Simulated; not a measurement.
# LaOF (P4/nmm): the host for defect calculations, part 3 of 3

Aim: the runs on the perfect crystal LaOF (P4/nmm) that a defect calculation needs first.

Plane-wave PAW DFT, PBEsol; relaxation of the host's cell and atoms (the session's first sound run).

So far: Starting point; Host cell relaxation; Primitive cell on a dense mesh; Self-consistent run; Defect free supercell relaxed from its symmetric sites.

## Step 6: Defect free supercell relaxed from displaced atoms

This step: plane-wave PAW DFT, PBEsol; relaxation of the defect-free supercell from random displacements, a test of the host's stability.

pristine.rattled/input.yaml

```yaml
crystal:
  lattice:
    - [8.0804528427, 4.0402264214, 0.0]
    - [-8.0804528427, 8.0804528427, 0.0]
    - [0.0, 0.0, 11.5557116114]
  atoms:
    - { symbol: La, position: [0.1666666667, 0.4166666666, 0.3580518463] }
    - { symbol: La, position: [0.5, 0.25, 0.3580518463] }
    - { symbol: La, position: [0.8333333333, 0.0833333334, 0.3580518463] }
    - { symbol: La, position: [0.1666666667, 0.1666666666, 0.1419481538] }
    - { symbol: La, position: [0.5, 0.0, 0.1419481538] }
    - { symbol: La, position: [0.8333333333, 0.3333333334, 0.1419481538] }
    - { symbol: O, position: [0.0, 0.0, 0.25] }
    - { symbol: O, position: [0.3333333333, 0.3333333334, 0.25] }
    - { symbol: O, position: [0.6666666667, 0.1666666666, 0.25] }
    - { symbol: O, position: [0.0, 0.25, 0.25] }
    - { symbol: O, position: [0.3333333333, 0.0833333334, 0.25] }
    - { symbol: O, position: [0.6666666667, 0.4166666666, 0.25] }
    - { symbol: F, position: [0.0, 0.25, 0.0] }
    - { symbol: F, position: [0.3333333333, 0.0833333334, 0.0] }
    - { symbol: F, position: [0.6666666667, 0.4166666666, 0.0] }
    - { symbol: F, position: [0.0, 0.0, 0.0] }
    - { symbol: F, position: [0.3333333333, 0.3333333334, 0.0] }
    - { symbol: F, position: [0.6666666667, 0.1666666666, 0.0] }
    - { symbol: La, position: [0.1666666667, 0.4166666666, 0.8580518462] }
    - { symbol: La, position: [0.5, 0.25, 0.8580518462] }
    - { symbol: La, position: [0.8333333333, 0.0833333334, 0.8580518462] }
    - { symbol: La, position: [0.1666666667, 0.1666666666, 0.6419481538] }
    - { symbol: La, position: [0.5, 0.0, 0.6419481538] }
    - { symbol: La, position: [0.8333333333, 0.3333333334, 0.6419481538] }
    - { symbol: O, position: [0.0, 0.0, 0.75] }
    - { symbol: O, position: [0.3333333333, 0.3333333334, 0.75] }
    - { symbol: O, position: [0.6666666667, 0.1666666666, 0.75] }
    - { symbol: O, position: [0.0, 0.25, 0.75] }
    - { symbol: O, position: [0.3333333333, 0.0833333334, 0.75] }
    - { symbol: O, position: [0.6666666667, 0.4166666666, 0.75] }
    - { symbol: F, position: [0.0, 0.25, 0.5] }
    - { symbol: F, position: [0.3333333333, 0.0833333334, 0.5] }
    - { symbol: F, position: [0.6666666667, 0.4166666666, 0.5] }
    - { symbol: F, position: [0.0, 0.0, 0.5] }
    - { symbol: F, position: [0.3333333333, 0.3333333334, 0.5] }
    - { symbol: F, position: [0.6666666667, 0.1666666666, 0.5] }
    - { symbol: La, position: [0.1666666667, 0.9166666666, 0.3580518463] }
    - { symbol: La, position: [0.5, 0.75, 0.3580518463] }
    - { symbol: La, position: [0.8333333333, 0.5833333334, 0.3580518463] }
    - { symbol: La, position: [0.1666666667, 0.6666666666, 0.1419481538] }
    - { symbol: La, position: [0.5, 0.5, 0.1419481538] }
    - { symbol: La, position: [0.8333333333, 0.8333333333, 0.1419481538] }
    - { symbol: O, position: [0.0, 0.5, 0.25] }
    - { symbol: O, position: [0.3333333333, 0.8333333333, 0.25] }
    - { symbol: O, position: [0.6666666667, 0.6666666666, 0.25] }
    - { symbol: O, position: [0.0, 0.75, 0.25] }
    - { symbol: O, position: [0.3333333333, 0.5833333334, 0.25] }
    - { symbol: O, position: [0.6666666667, 0.9166666666, 0.25] }
    - { symbol: F, position: [0.0, 0.75, 0.0] }
    - { symbol: F, position: [0.3333333333, 0.5833333334, 0.0] }
    - { symbol: F, position: [0.6666666667, 0.9166666666, 0.0] }
    - { symbol: F, position: [0.0, 0.5, 0.0] }
    - { symbol: F, position: [0.3333333333, 0.8333333333, 0.0] }
    - { symbol: F, position: [0.6666666667, 0.6666666666, 0.0] }
    - { symbol: La, position: [0.1666666667, 0.9166666666, 0.8580518462] }
    - { symbol: La, position: [0.5, 0.75, 0.8580518462] }
    - { symbol: La, position: [0.8333333333, 0.5833333334, 0.8580518462] }
    - { symbol: La, position: [0.1666666667, 0.6666666666, 0.6419481538] }
    - { symbol: La, position: [0.5, 0.5, 0.6419481538] }
    - { symbol: La, position: [0.8333333333, 0.8333333333, 0.6419481538] }
    - { symbol: O, position: [0.0, 0.5, 0.75] }
    - { symbol: O, position: [0.3333333333, 0.8333333333, 0.75] }
    - { symbol: O, position: [0.6666666667, 0.6666666666, 0.75] }
    - { symbol: O, position: [0.0, 0.75, 0.75] }
    - { symbol: O, position: [0.3333333333, 0.5833333334, 0.75] }
    - { symbol: O, position: [0.6666666667, 0.9166666666, 0.75] }
    - { symbol: F, position: [0.0, 0.75, 0.5] }
    - { symbol: F, position: [0.3333333333, 0.5833333334, 0.5] }
    - { symbol: F, position: [0.6666666667, 0.9166666666, 0.5] }
    - { symbol: F, position: [0.0, 0.5, 0.5] }
    - { symbol: F, position: [0.3333333333, 0.8333333333, 0.5] }
    - { symbol: F, position: [0.6666666667, 0.6666666666, 0.5] }
basis:
  ecutwfc: 420
  xc_grid: 2
hamiltonian:
  xc: pbesol
kpoints:
  mp_grid: { grid: [1, 1, 1], shift: [0.25, 0.25, 0.25] }
scf:
  occupations: { method: fermi_dirac, width: 0.01 }
  max_iter: 80
output:
  forces: true
relax:
  f_tol: 0.01
  max_steps: 120
  random_displacement: { amplitude: 0.08, seed: 1462 }
checkpoint:
  write: "../pristine.rattled.run"
  compress: false
  write_wavefunctions: false
  write_every: 100000
```

Run with:

```sh
dft run input.yaml --threads 4 --pin off --max-ram 7536MiB --backend cpu --events-out ev --progress --plain --runs-dir out
```

Numbers of over 12 decimals in the logs are rounded to 6 here.

Output:

```text
[...]
Crystal: 72 atoms, lattice volume = 1131.773 Å³
Basis set: ecut = 420 eV, 22109 PW (Γ), exchange–correlation on 128×160×160 points (8 copies of the dense FFT grid, shifted against one another)
Bands: 360, of which v1, the nominal top of the filled ones, is band 288 counted from 1 (287 counted from 0)
Symmetry: 1 space group operations
k-points: 1
[...]
SCF iter   1: F=—  HF=-180691.049778 eV  |F-HF|=—  |Δ(HF+E_count)|=         —  Δρ=1.55e-2  dr2=2.15e0  ethr=1.77e-3  ⟨swp⟩=6.0  Hψ=1520  notcnv=0  defer=9
[...]
SCF iter   8: F=-180690.559582 eV  HF=-180690.559581 eV  |F-HF|=1.23e-6  |Δ(HF+E_count)|=   1.91e-5  Δρ=9.59e-6  dr2=1.11e-6  ethr=4.34e-10  ⟨swp⟩=4.0  Hψ=1228  notcnv=0
SCF 1 converged in 8 iterations: F = -180690.559582 eV  dr2 = 1.11e-6
[...]
relax step   1: F+E_penalty+E_count = -180690.55958187 eV  Δ(F+E_penalty+E_count) = +0.000e0 eV  max|allowed force component| = 1.944e0 eV/Å  Δτ_max = 0.0000 Å  (8 SCF iters, dr2 threshold 2.50e-6 eV, accepted)
[...]
relax step   2: F+E_penalty+E_count = -180690.24482069 eV  Δ(F+E_penalty+E_count) = +3.148e-1 eV  max|allowed force component| = 2.268e0 eV/Å  Δτ_max = 0.1934 Å  (8 SCF iters, dr2 threshold 1.00e-4 eV, rejected (line search))
relax step   3: F+E_penalty+E_count = -180692.76911732 eV  Δ(F+E_penalty+E_count) = -2.210e0 eV  max|allowed force component| = 6.904e-2 eV/Å  Δτ_max = 0.0946 Å  (10 SCF iters, accepted)
relax step   4: F+E_penalty+E_count = -180692.77301616 eV  Δ(F+E_penalty+E_count) = -3.899e-3 eV  max|allowed force component| = 2.429e-3 eV/Å  Δτ_max = 0.0123 Å  (7 SCF iters, dr2 threshold 2.98e-7 eV, accepted)
[...]
SCF iter   3: F=-180692.773016 eV  HF=-180692.773016 eV  |F-HF|=8.56e-9  |Δ(HF+E_count)|=   4.16e-9  Δρ=6.50e-7  dr2=5.69e-9  ethr=3.02e-12  ⟨swp⟩=2.0  Hψ=769  notcnv=0
SCF 5 converged in 3 iterations: F = -180692.773016 eV  dr2 = 5.69e-9
relax step   5: F+E_penalty+E_count = -180692.77301618 eV  Δ(F+E_penalty+E_count) = -2.907e-8 eV  max|allowed force component| = 2.428e-3 eV/Å  Δτ_max = 0.0000 Å  (3 SCF iters, accepted)
SCF converged after 3 iterations
Free energy (F): -180692.773016 eV
[...]
Internal energy: -180692.773016 eV  (E = F + TS)
E sigma→0 (E₀):  -180692.773016 eV
Fermi energy:    10.544164 eV
[...]
--- Forces (eV/Å), atoms counted from 1 ---
  atom   1  La    -0.00041894    -0.00023979     0.00018078
  atom   2  La    -0.00036521    -0.00016408    -0.00039490
  atom   3  La     0.00041609    -0.00083118     0.00073800
  atom   4  La     0.00026694    -0.00020858    -0.00035752
  atom   5  La     0.00010532    -0.00049176    -0.00050851
  atom   6  La     0.00000401    -0.00029810    -0.00028048
  atom   7  O      0.00015124    -0.00023856     0.00171030
  atom   8  O     -0.00043242    -0.00070866     0.00208192
  atom   9  O     -0.00066177    -0.00063644     0.00222078
  atom  10  O     -0.00022126     0.00071021    -0.00123476
  atom  11  O     -0.00024372     0.00013085    -0.00155442
  atom  12  O     -0.00037575    -0.00012237    -0.00166539
  atom  13  F     -0.00038694    -0.00125721     0.00091216
  atom  14  F     -0.00056317    -0.00018700     0.00032661
  atom  15  F      0.00086540    -0.00047900     0.00045606
  atom  16  F      0.00071033    -0.00082592    -0.00003453
  atom  17  F     -0.00007271     0.00040095    -0.00078107
  atom  18  F     -0.00045802    -0.00037830    -0.00030701
  atom  19  La     0.00021589     0.00051935     0.00003801
  atom  20  La    -0.00026608    -0.00010442    -0.00033285
  atom  21  La    -0.00063361    -0.00011677    -0.00003174
  atom  22  La     0.00049229    -0.00004178     0.00005670
  atom  23  La     0.00016122     0.00110236    -0.00069494
  atom  24  La     0.00065241    -0.00012832    -0.00016343
  atom  25  O      0.00031356    -0.00035470     0.00186593
  atom  26  O      0.00030483    -0.00017556     0.00150422
  atom  27  O     -0.00092319    -0.00069639     0.00159800
  atom  28  O     -0.00003363     0.00118683    -0.00114348
  atom  29  O     -0.00003476     0.00069002    -0.00221597
  atom  30  O      0.00009251     0.00124816    -0.00233380
  atom  31  F     -0.00001372    -0.00000865     0.00044115
  atom  32  F     -0.00044060     0.00043800     0.00022921
  atom  33  F      0.00043001    -0.00021252     0.00045960
  atom  34  F      0.00080083     0.00060392     0.00012059
  atom  35  F     -0.00053172     0.00079390    -0.00056713
  atom  36  F      0.00113498     0.00029327    -0.00044477
  atom  37  La    -0.00005333     0.00010797     0.00012911
  atom  38  La     0.00005857    -0.00028401     0.00010324
  atom  39  La    -0.00063325    -0.00030009    -0.00003700
  atom  40  La     0.00015363    -0.00090526    -0.00104232
[...]
atom  61  O     -0.00009876    -0.00034982     0.00200038
  atom  62  O     -0.00029333    -0.00079669     0.00203353
  atom  63  O      0.00044248    -0.00042024     0.00153627
  atom  64  O      0.00065216     0.00092245    -0.00154332
  atom  65  O      0.00033767     0.00018029    -0.00124983
  atom  66  O     -0.00026739     0.00114099    -0.00173849
  atom  67  F      0.00022040    -0.00009765     0.00104954
  atom  68  F     -0.00119237     0.00041011    -0.00029683
  atom  69  F     -0.00005226    -0.00078573    -0.00014747
  atom  70  F      0.00079173     0.00080180    -0.00063006
  atom  71  F     -0.00015140     0.00099661    -0.00053584
  atom  72  F      0.00113076    -0.00016969    -0.00028149
  max |Σ_I F_I| component: 1.07e-5 eV/Å
--- Relaxed structure (5 steps of the walk, 4 accepted, 0 SCFs on fresh bases) ---
  F+E_penalty+E_count = -180692.77301618 eV   max|allowed force component| = 2.428e-3 eV/Å
  atoms:
    - { symbol: La, position: [0.167539, 0.417056, 0.358428] }
    - { symbol: La, position: [0.500874, 0.250390, 0.358436] }
    - { symbol: La, position: [0.834203, 0.083742, 0.358425] }
    - { symbol: La, position: [0.167556, 0.167065, 0.142300] }
    - { symbol: La, position: [0.500887, 0.000398, 0.142308] }
    - { symbol: La, position: [0.834221, 0.333740, 0.142295] }
    - { symbol: O, position: [0.000869, 0.000397, 0.250425] }
    - { symbol: O, position: [0.334221, 0.333738, 0.250429] }
    - { symbol: O, position: [0.667554, 0.167064, 0.250413] }
    - { symbol: O, position: [0.000882, 0.250397, 0.250288] }
    - { symbol: O, position: [0.334219, 0.083738, 0.250311] }
    - { symbol: O, position: [0.667562, 0.417066, 0.250314] }
    - { symbol: F, position: [0.000901, 0.250422, 0.000296] }
    - { symbol: F, position: [0.334218, 0.083674, 0.000326] }
    - { symbol: F, position: [0.667482, 0.417053, 0.000327] }
    - { symbol: F, position: [0.000898, 0.000445, 0.000406] }
    - { symbol: F, position: [0.334193, 0.333687, 0.000430] }
    - { symbol: F, position: [0.667579, 0.167072, 0.000413] }
    - { symbol: La, position: [0.167472, 0.417018, 0.858432] }
    - { symbol: La, position: [0.500823, 0.250349, 0.858445] }
    - { symbol: La, position: [0.834175, 0.083692, 0.858430] }
    - { symbol: La, position: [0.167488, 0.167019, 0.642300] }
    - { symbol: La, position: [0.500819, 0.000347, 0.642313] }
    - { symbol: La, position: [0.834140, 0.333691, 0.642305] }
    - { symbol: O, position: [0.000819, 0.000346, 0.750417] }
    - { symbol: O, position: [0.334137, 0.333683, 0.750439] }
    - { symbol: O, position: [0.667496, 0.167008, 0.750430] }
    - { symbol: O, position: [0.000813, 0.250348, 0.750286] }
    - { symbol: O, position: [0.334154, 0.083690, 0.750320] }
    - { symbol: O, position: [0.667469, 0.417006, 0.750328] }
    - { symbol: F, position: [0.000829, 0.250381, 0.500305] }
    - { symbol: F, position: [0.334156, 0.083647, 0.500326] }
    - { symbol: F, position: [0.667484, 0.417077, 0.500324] }
    - { symbol: F, position: [0.000802, 0.000375, 0.500402] }
    - { symbol: F, position: [0.334162, 0.333635, 0.500422] }
    - { symbol: F, position: [0.667463, 0.167072, 0.500412] }
    - { symbol: La, position: [0.167524, 0.917060, 0.358435] }
    - { symbol: La, position: [0.500871, 0.750397, 0.358444] }
    - { symbol: La, position: [0.834207, 0.583731, 0.358429] }
    - { symbol: La, position: [0.167560, 0.667077, 0.142313] }
    - { symbol: La, position: [0.500882, 0.500397, 0.142308] }
    - { symbol: La, position: [0.834212, 0.833741, 0.142307] }
    - { symbol: O, position: [0.000900, 0.500403, 0.250418] }
    - { symbol: O, position: [0.334210, 0.833744, 0.250442] }
    - { symbol: O, position: [0.667552, 0.667069, 0.250429] }
    - { symbol: O, position: [0.000883, 0.750403, 0.250302] }
    - { symbol: O, position: [0.334216, 0.583749, 0.250324] }
    - { symbol: O, position: [0.667538, 0.917064, 0.250320] }
    - { symbol: F, position: [0.000888, 0.750413, 0.000315] }
    - { symbol: F, position: [0.334183, 0.583658, 0.000325] }
    - { symbol: F, position: [0.667575, 0.917052, 0.000335] }
    - { symbol: F, position: [0.000811, 0.500403, 0.000409] }
    - { symbol: F, position: [0.334235, 0.833694, 0.000402] }
    - { symbol: F, position: [0.667537, 0.667040, 0.000419] }
    - { symbol: La, position: [0.167488, 0.917015, 0.858422] }
    - { symbol: La, position: [0.500815, 0.750350, 0.858426] }
    - { symbol: La, position: [0.834138, 0.583688, 0.858437] }
    - { symbol: La, position: [0.167475, 0.667009, 0.642298] }
    - { symbol: La, position: [0.500799, 0.500339, 0.642309] }
    - { symbol: La, position: [0.834141, 0.833683, 0.642301] }
    - { symbol: O, position: [0.000805, 0.500344, 0.750424] }
    - { symbol: O, position: [0.334149, 0.833684, 0.750417] }
    - { symbol: O, position: [0.667466, 0.667007, 0.750424] }
    - { symbol: O, position: [0.000801, 0.750347, 0.750299] }
    - { symbol: O, position: [0.334139, 0.583695, 0.750305] }
    - { symbol: O, position: [0.667482, 0.917007, 0.750322] }
    - { symbol: F, position: [0.000823, 0.750380, 0.500300] }
    - { symbol: F, position: [0.334167, 0.583631, 0.500337] }
    - { symbol: F, position: [0.667513, 0.917089, 0.500337] }
    - { symbol: F, position: [0.000795, 0.500365, 0.500416] }
    - { symbol: F, position: [0.334147, 0.833637, 0.500423] }
    - { symbol: F, position: [0.667478, 0.667077, 0.500415] }
```

It took 82 s on 4 threads of Intel Xeon Platinum 8259CL at 2.50GHz (Skylake/Cascade Lake), shared host; peak memory 2.5 GiB.

Step by step:

```
step  energy less that of the first step (eV)  largest force component (eV/Å)
   1                                   0.0000                          1.9442
   2                                   0.3148                          2.2680
   3                                  -2.2095                          0.0690
   4                                  -2.2134                          0.0024
   5                                  -2.2134                          0.0024
```

Relaxation step 2 was tried and not accepted.

The relaxation ends 31 meV an atom lower than the displaced start, with a largest force component of 0.0024 eV/Å.

## Step 7: What came out

- primitive cell vectors, lengths: 4.040, 4.040, 5.778 Å
- supercell relaxed in its symmetry less the displaced and relaxed one: 0.000 eV
- energy an atom at one point at (¼, ¼, ¼) less that on the dense mesh: 0.000 eV

What this shows: Step 2: The cell shrank by 2.0 % in volume. Step 6: The energy fell by 2.213 eV from the randomly displaced start; the atoms end within 0.005 Å of the sites as typed, once the mean shift is taken out. The displaced cell ends within 0.01 eV of the symmetric one relaxed in its symmetry, so no lower structure shows in this supercell. All at zero temperature.

[Logs are printed without paths, hosts, clocks, repeated set-up lines and the standing remarks that a program may print on its own settings, such as how far it seeks lower states.]

[Hosts, paths, dates, database ids (printed as entryN), source tags and the programs' standing remarks are cut or masked in the printed files.]

[Runs of the host that timed out are not shown.]

[For some hosts the program warned that the k-mesh of the response run may be too coarse for force constants and the static dielectric constant; such warnings are not always shown.]
